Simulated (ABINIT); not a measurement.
**How the form of the self-energy moves the gap of MgF2 (Sellaite)**

Aim: compare treatments of exchange, screening and correlation for the gap of MgF2 (Sellaite).

Main program and level: ABINIT 10.8.3; PBE and many-body steps on it, plane waves.

Report form: the programs' logs are mostly left out.

## Step 1: Starting point

The structure is tetragonal, space group P4_2/mnm (No. 136). Conventional cell: a = 4.625 Å, b = 4.625 Å, c = 3.052 Å, α = 90.00°, β = 90.00°, γ = 90.00°. Nearest to Mg lie 6 F at 1.98 to 2.00 Å. Nearest to F lie 3 Mg at 1.98 to 2.00 Å. Farther neighbours and most contacts between anions are not listed.

The cell and positions come from the Crystallography Open Database and are kept as given unless a step says otherwise.

## Step 2: Empty states on the mesh, 4×4×4 mesh, 100 bands

This step: ABINIT 10.8.3; DFT, PBE, plane waves, norm-conserving pseudopotentials.

The sums over transitions need many empty states on a uniform mesh; this step solves for them.

run.abi reads:

```
acell 3*1.0 Angstrom
rprim 
  4.625000000000 0.000000000000 0.000000000000
  0.000000000000 4.625000000000 0.000000000000
  0.000000000000 0.000000000000 3.052000000000
ntypat 2
znucl 12 9
natom 6
typat 1 1 2 2 2 2
xred 
  0.000000000000 0.000000000000 0.000000000000
  0.500000000000 0.500000000000 0.500000000000
  0.303000000000 0.303000000000 0.000000000000
  0.197000000000 0.803000000000 0.500000000000
  0.697000000000 0.697000000000 0.000000000000
  0.803000000000 0.197000000000 0.500000000000
pp_dirpath "pseudos"
pseudos "Mg.upf, F.upf"
ecut 38
ngkpt 4 4 4
nshiftk 1
shiftk 0 0 0
kptopt 1
chksymbreak 0
iscf -2
irdden 1
istwfk *1
nband 100
nbdbuf 8
tolwfr 1e-09
nstep 60
prtvol 0
indata_prefix "in"
outdata_prefix "out"
tmpdata_prefix "tmp"
```

Launch:

```bash
> OMP_NUM_THREADS=1 mpirun -n 8 abinit run.abi > log
```

Elapsed: 45 s, on 8 MPI ranks of AMD EPYC 7R43, shared host; peak memory 0.73 GiB; 5.9 min of CPU time.

This step gave:

| Property | Result |
| --- | --- |
| gap | 7.152 eV |
| k of the valence top | 0, 0, 0 |
| k of the conduction bottom | 0, 0, 0 |
| least direct gap | 7.152 eV |
| k points computed | 18 |
| lowest point of the top converged band, above the valence top | 55.7058 eV |

On this mesh the gap is 7.152 eV.

The density comes from a self-consistent run that is not shown.

## Step 3: Screening, 4×4×4 mesh, 92 bands, screening to 122.5 eV

The RPA dielectric matrix is built and inverted for each q.

This step: RPA screening on PBE, plane waves, norm-conserving pseudopotentials.

run.abi, as its differences from that of step 2:

```diff
@@ -24,10 +24,11 @@
 chksymbreak 0
-iscf -2
-irdden 1
 istwfk *1
-nband 100
-nbdbuf 8
-tolwfr 1e-09
-nstep 60
-prtvol 0
+occopt 1
+irdwfk 1
+optdriver 3
+nband 92
+ecuteps 4.5
+inclvkb 2
+awtr 1
+symchi 1
 indata_prefix "in"
```

The job ended after 1.8 min (8 MPI ranks; peak memory 3.3 GiB; 14 min of CPU time).

Numbers from this step:

| Property | Result |
| --- | --- |
| ε∞ with local fields, on this mesh, along the program's q direction | 1.938 |
| the same without local fields | 2.027 |
| plasma frequency | 31.84 eV |
| plane waves in the screening matrix | 197 |

Local fields lower ε∞ by 4 %. On a Γ-centred mesh this coarse the value itself is usually too large, while a short band sum pulls it down.

## Step 4: G0W0, Godby-Needs plasmon pole

The self-energy is evaluated for the states that the input lists, and the levels follow from it, in one-shot runs by the linearised quasiparticle equation.

This step: G0W0 on PBE, plane waves, norm-conserving pseudopotentials.

run.abi, as its differences from that of step 3:

```diff
@@ -27,8 +27,15 @@
 irdwfk 1
-optdriver 3
+optdriver 4
 nband 92
+gwcalctyp 0
+ecutsigx 38
+symsigma 1
+nkptgw 1
+kptgw 
+  0.0000000000 0.0000000000 0.0000000000
+bdgw 
+  22 27
 ecuteps 4.5
-inclvkb 2
-awtr 1
-symchi 1
+irdscr 1
+ppmodel 1
 indata_prefix "in"
```

It took 13 s on 8 MPI ranks; peak memory 2 GiB; 1.7 min of CPU time.

Numbers from this step:

```yaml
g0w0_gap_on_the_points_computed: 11.16 eV
starting_gap_on_the_mesh: 7.152 eV
k_of_the_valence_top: 0, 0, 0
k_of_the_conduction_bottom: 0, 0, 0
z_at_the_valence_top: 0.835
z_at_the_conduction_bottom: 0.901
least_direct_g0w0_gap_on_the_computed_points: 11.16 eV
```

The gap on the mesh goes from 7.15 eV to 11.16 eV, a correction of +4.01 eV.

## Step 5: G0W0, Hybertsen-Louie plasmon pole

run.abi, as its differences from that of step 4:

```diff
@@ -39,3 +39,3 @@
 irdscr 1
-ppmodel 1
+ppmodel 2
 indata_prefix "in"
```

It took 13 s on 8 MPI ranks; peak memory 2 GiB.

This step gave:

```
G0W0 gap on the points computed              : 11.66 eV
starting gap on the mesh                     : 7.152 eV
k of the valence top                         : 0, 0, 0
k of the conduction bottom                   : 0, 0, 0
Z at the valence top                         : 0.9
Z at the conduction bottom                   : 0.935
least direct G0W0 gap on the computed points : 11.66 eV
```

Against G0W0 in ABINIT (4×4×4 mesh, 92 bands, screening to 122.5 eV, Godby-Needs plasmon pole), the gap moves by +0.495 eV.

## Step 6: G0W0, von der Linden-Horsch plasmon pole

run.abi, as its differences from that of step 5:

```diff
@@ -39,3 +39,3 @@
 irdscr 1
-ppmodel 2
+ppmodel 3
 indata_prefix "in"
```

The job ended after 10 s (8 MPI ranks; peak memory 1.7 GiB; 79 s of CPU time).

This step gave:

- G0W0 gap on the points computed: 11.31 eV
- starting gap on the mesh: 7.152 eV
- k of the valence top: 0, 0, 0
- k of the conduction bottom: 0, 0, 0
- least direct G0W0 gap on the computed points: 11.31 eV

Against G0W0 in ABINIT (4×4×4 mesh, 92 bands, screening to 122.5 eV, Godby-Needs plasmon pole), the gap moves by +0.153 eV.

## Step 7: G0W0, Engel-Farid plasmon pole

run.abi, as its differences from that of step 6:

```diff
@@ -39,3 +39,3 @@
 irdscr 1
-ppmodel 3
+ppmodel 4
 indata_prefix "in"
```

It took 11 s on 8 MPI ranks; peak memory 1.7 GiB.

This step gave:

```
G0W0 gap on the points computed              : 11.17 eV
starting gap on the mesh                     : 7.152 eV
k of the valence top                         : 0, 0, 0
k of the conduction bottom                   : 0, 0, 0
least direct G0W0 gap on the computed points : 11.17 eV
```

Against G0W0 in ABINIT (4×4×4 mesh, 92 bands, screening to 122.5 eV, Godby-Needs plasmon pole), the gap moves by +0.004 eV.

## Step 8: One-shot SEX

This step: one-shot SEX on PBE, plane waves, norm-conserving pseudopotentials.

run.abi, as its differences from that of step 7:

```diff
@@ -29,3 +29,3 @@
 nband 92
-gwcalctyp 0
+gwcalctyp 6
 ecutsigx 38
@@ -39,3 +39,2 @@
 irdscr 1
-ppmodel 4
 indata_prefix "in"
```

Run time: 6.6 s. Hardware: 8 MPI ranks; peak memory 1.5 GiB; 49 s of CPU time.

This step gave:

* quasiparticle gap on the points computed: 9.097 eV
* starting gap on the mesh: 7.152 eV
* k of the valence top: 0, 0, 0
* k of the conduction bottom: 0, 0, 0
* least direct quasiparticle gap on the computed points: 9.097 eV

Against G0W0 in ABINIT (4×4×4 mesh, 92 bands, screening to 122.5 eV, Godby-Needs plasmon pole), the gap moves by −2.065 eV.

## Step 9: One-shot COHSEX

This step: one-shot COHSEX on PBE, plane waves, norm-conserving pseudopotentials.

run.abi, as its differences from that of step 8:

```diff
@@ -29,3 +29,3 @@
 nband 92
-gwcalctyp 6
+gwcalctyp 7
 ecutsigx 38
```

Elapsed: 7.2 s, on 8 MPI ranks; peak memory 1.7 GiB.

This step gave:

```yaml
quasiparticle_gap_on_the_points_computed: 12.58 eV
starting_gap_on_the_mesh: 7.152 eV
k_of_the_valence_top: 0, 0, 0
k_of_the_conduction_bottom: 0, 0, 0
least_direct_quasiparticle_gap_on_the_computed_points: 12.58 eV
```

Against G0W0 in ABINIT (4×4×4 mesh, 92 bands, screening to 122.5 eV, Godby-Needs plasmon pole), the gap moves by +1.422 eV.

## Step 10: One-shot Hartree-Fock

This step: one-shot Hartree-Fock on PBE, plane waves, norm-conserving pseudopotentials.

run.abi, as its differences from that of step 9:

```diff
@@ -28,4 +28,4 @@
 optdriver 4
-nband 92
-gwcalctyp 7
+nband 28
+gwcalctyp 5
 ecutsigx 38
@@ -37,4 +37,4 @@
   22 27
-ecuteps 4.5
-irdscr 1
+ixc_sigma 40
+fftgw 31
 indata_prefix "in"
```

The job ended after 6 s (8 MPI ranks; peak memory 0.4 GiB; 44 s of CPU time).

This step gave:

| Item | Value |
| --- | --- |
| quasiparticle gap on the points computed | 19.42 eV |
| starting gap on the mesh | 7.152 eV |
| k of the valence top | 0, 0, 0 |
| k of the conduction bottom | 0, 0, 0 |
| least direct quasiparticle gap on the computed points | 19.42 eV |

Against G0W0 in ABINIT (4×4×4 mesh, 92 bands, screening to 122.5 eV, Godby-Needs plasmon pole), the gap moves by +8.256 eV.

## Step 11: Screening, 4×4×4 mesh, 92 bands, screening to 122.5 eV

This step: RPA screening on PBE, plane waves, norm-conserving pseudopotentials.

run.abi, as its differences from that of step 10:

```diff
@@ -27,14 +27,14 @@
 irdwfk 1
-optdriver 4
-nband 28
-gwcalctyp 5
-ecutsigx 38
-symsigma 1
-nkptgw 1
-kptgw 
-  0.0000000000 0.0000000000 0.0000000000
-bdgw 
-  22 27
-ixc_sigma 40
-fftgw 31
+optdriver 3
+nband 92
+ecuteps 4.5
+inclvkb 2
+awtr 1
+symchi 1
+gwcalctyp 2
+nfreqre 16
+freqremax 40 eV
+nfreqim 8
+spmeth 1
+nomegasf 120
 indata_prefix "in"
```

Wall time 3.7 min (8 MPI ranks); peak memory 4 GiB; 30 min of CPU time.

This step gave:

```yaml
eps_infinity_with_local_fields_on_this_mesh_along_the_program_s_q_direction: 1.940
the_same_without_local_fields: 2.029
plasma_frequency: 31.84 eV
plane_waves_in_the_screening_matrix: 197
```

## Step 12: G0W0, contour deformation

This step: G0W0 on PBE, plane waves, norm-conserving pseudopotentials.

run.abi, as its differences from that of step 11:

```diff
@@ -27,14 +27,14 @@
 irdwfk 1
-optdriver 3
+optdriver 4
 nband 92
+gwcalctyp 2
+ecutsigx 38
+symsigma 1
+nkptgw 1
+kptgw 
+  0.0000000000 0.0000000000 0.0000000000
+bdgw 
+  22 27
 ecuteps 4.5
-inclvkb 2
-awtr 1
-symchi 1
-gwcalctyp 2
-nfreqre 16
-freqremax 40 eV
-nfreqim 8
-spmeth 1
-nomegasf 120
+irdscr 1
 indata_prefix "in"
```

Elapsed: 12 s, on 8 MPI ranks; peak memory 2 GiB; 91 s of CPU time.

This step gave:

- G0W0 gap on the points computed: 11.13 eV
- starting gap on the mesh: 7.152 eV
- k of the valence top: 0, 0, 0
- k of the conduction bottom: 0, 0, 0
- least direct G0W0 gap on the computed points: 11.13 eV

Against G0W0 in ABINIT (4×4×4 mesh, 92 bands, screening to 122.5 eV, Godby-Needs plasmon pole), the gap moves by −0.028 eV.

## Step 13: Screening, 4×4×4 mesh, 92 bands, screening to 122.5 eV

This step: RPA screening on PBE, plane waves, norm-conserving pseudopotentials.

run.abi, as its differences from that of step 12:

```diff
@@ -27,14 +27,11 @@
 irdwfk 1
-optdriver 4
+optdriver 3
 nband 92
-gwcalctyp 2
-ecutsigx 38
-symsigma 1
-nkptgw 1
-kptgw 
-  0.0000000000 0.0000000000 0.0000000000
-bdgw 
-  22 27
 ecuteps 4.5
-irdscr 1
+inclvkb 2
+awtr 1
+symchi 1
+gwcalctyp 1
+nfreqre 0
+nfreqim 16
 indata_prefix "in"
```

It took 6.4 min on 8 MPI ranks; peak memory 3.4 GiB.

Numbers from this step:

```yaml
eps_infinity_with_local_fields_on_this_mesh_along_the_program_s_q_direction: 1.938
the_same_without_local_fields: 2.027
plasma_frequency: 31.84 eV
plane_waves_in_the_screening_matrix: 197
```

## Step 14: G0W0, analytic continuation

This step: G0W0 on PBE, plane waves, norm-conserving pseudopotentials.

run.abi, as its differences from that of step 13:

```diff
@@ -27,11 +27,16 @@
 irdwfk 1
-optdriver 3
+optdriver 4
 nband 92
+gwcalctyp 1
+ecutsigx 38
+symsigma 1
+nkptgw 1
+kptgw 
+  0.0000000000 0.0000000000 0.0000000000
+bdgw 
+  22 27
 ecuteps 4.5
-inclvkb 2
-awtr 1
-symchi 1
-gwcalctyp 1
-nfreqre 0
-nfreqim 16
+irdscr 1
+nomegasi 12
+omegasimax 25 eV
 indata_prefix "in"
```

Elapsed: 12 s, on 8 MPI ranks; peak memory 1.9 GiB; 93 s of CPU time.

This step gave:

```yaml
g0w0_gap_on_the_points_computed: 11.07 eV
starting_gap_on_the_mesh: 7.152 eV
k_of_the_valence_top: 0, 0, 0
k_of_the_conduction_bottom: 0, 0, 0
least_direct_g0w0_gap_on_the_computed_points: 11.07 eV
```

Against G0W0 in ABINIT (4×4×4 mesh, 92 bands, screening to 122.5 eV, Godby-Needs plasmon pole), the gap moves by −0.089 eV.

## Step 15: The runs together

Times are wall times on 8 MPI ranks of AMD EPYC 7R43, shared host, good to a factor of about two. A run's time includes the screening step that it read.

```
                                     run   mesh  bands  screening cutoff (eV)  DFT gap (eV)  gap on the mesh (eV)  direct (eV)  ε∞ used     time
          G0W0, Godby-Needs plasmon pole  4×4×4     92                  122.5         7.152                11.162       11.162     1.94    2 min
      G0W0, Hybertsen-Louie plasmon pole  4×4×4     92                  122.5         7.152                11.657       11.657     1.94    2 min
G0W0, von der Linden-Horsch plasmon pole  4×4×4     92                  122.5         7.152                11.315       11.315     1.94    2 min
          G0W0, Engel-Farid plasmon pole  4×4×4     92                  122.5         7.152                11.166       11.166     1.94    2 min
                            one-shot SEX  4×4×4     92                  122.5         7.152                 9.097        9.097     1.94  1.9 min
                         one-shot COHSEX  4×4×4     92                  122.5         7.152                12.584       12.584     1.94  1.9 min
                   one-shot Hartree-Fock  4×4×4      -                      -         7.152                19.418       19.418        -      6 s
               G0W0, contour deformation  4×4×4     92                  122.5         7.152                11.134       11.134     1.94  3.9 min
             G0W0, analytic continuation  4×4×4     92                  122.5         7.152                11.073       11.073     1.94  6.6 min
```

## Step 16: Summary of results

| Property | Result |
| --- | --- |
| G0W0, Godby-Needs plasmon pole | 11.162 eV |
| G0W0, Hybertsen-Louie plasmon pole | 11.657 eV |
| G0W0, von der Linden-Horsch plasmon pole | 11.315 eV |
| G0W0, Engel-Farid plasmon pole | 11.166 eV |
| one-shot SEX | 9.097 eV |
| one-shot COHSEX | 12.584 eV |
| one-shot Hartree-Fock | 19.418 eV |
| G0W0, contour deformation | 11.134 eV |
| G0W0, analytic continuation | 11.073 eV |
| known limits | not at the basis limit; coarse k mesh |

**Reading.** G0W0, Hybertsen-Louie plasmon pole: +0.495 eV against G0W0, Godby-Needs plasmon pole. G0W0, von der Linden-Horsch plasmon pole: +0.153 eV against G0W0, Godby-Needs plasmon pole. G0W0, Engel-Farid plasmon pole: +0.004 eV against G0W0, Godby-Needs plasmon pole. One-shot SEX: −2.065 eV against G0W0, Godby-Needs plasmon pole. One-shot COHSEX: +1.422 eV against G0W0, Godby-Needs plasmon pole. One-shot Hartree-Fock: +8.256 eV against G0W0, Godby-Needs plasmon pole. G0W0, contour deformation: −0.028 eV against G0W0, Godby-Needs plasmon pole. G0W0, analytic continuation: −0.089 eV against G0W0, Godby-Needs plasmon pole. Bare exchange alone opens the gap to 19.42 eV; against G0W0, correlation takes back 8.26 eV. Static COHSEX lies above G0W0: it lacks the factor Z and overstates the Coulomb hole of the filled states. Bands and cutoff are finite, so the gap is not at the basis limit. The miss can reach some tenths of an eV and take either sign; the mesh is an error of its own. In the G0W0 runs levels were corrected at 1 k point alone, so a gap called «on the mesh» is the least over those, and an edge elsewhere would be missed. The 4×4×4 mesh is coarse for this cell, which bears on the long-range parts of exchange and screening.

[Paths, hosts, dates, memory and timing lines, banners, echoed tables and standing remarks are left out of the program output.]

[Logs are printed without paths, hosts, clocks, repeated set-up lines and the standing remarks that a program may print on its own settings, such as how far it seeks lower states.]

[Runs of the session that timed out or met a known fault of the program may be left out.]

[Hosts, paths, dates, database ids (printed as entryN), source tags and the programs' standing remarks are cut or masked in the printed files.]

[G0W0 gaps are taken among the corrected bands and points alone; a level outside them can change the order at an edge.]

[Where the unnamed code stands beside ABINIT at settings called matched, ABINIT's density can come from a denser mesh and the files from another edition; pairs whose starting gaps differed by over 0.03 eV were left out, so agreement reads better than it is.]
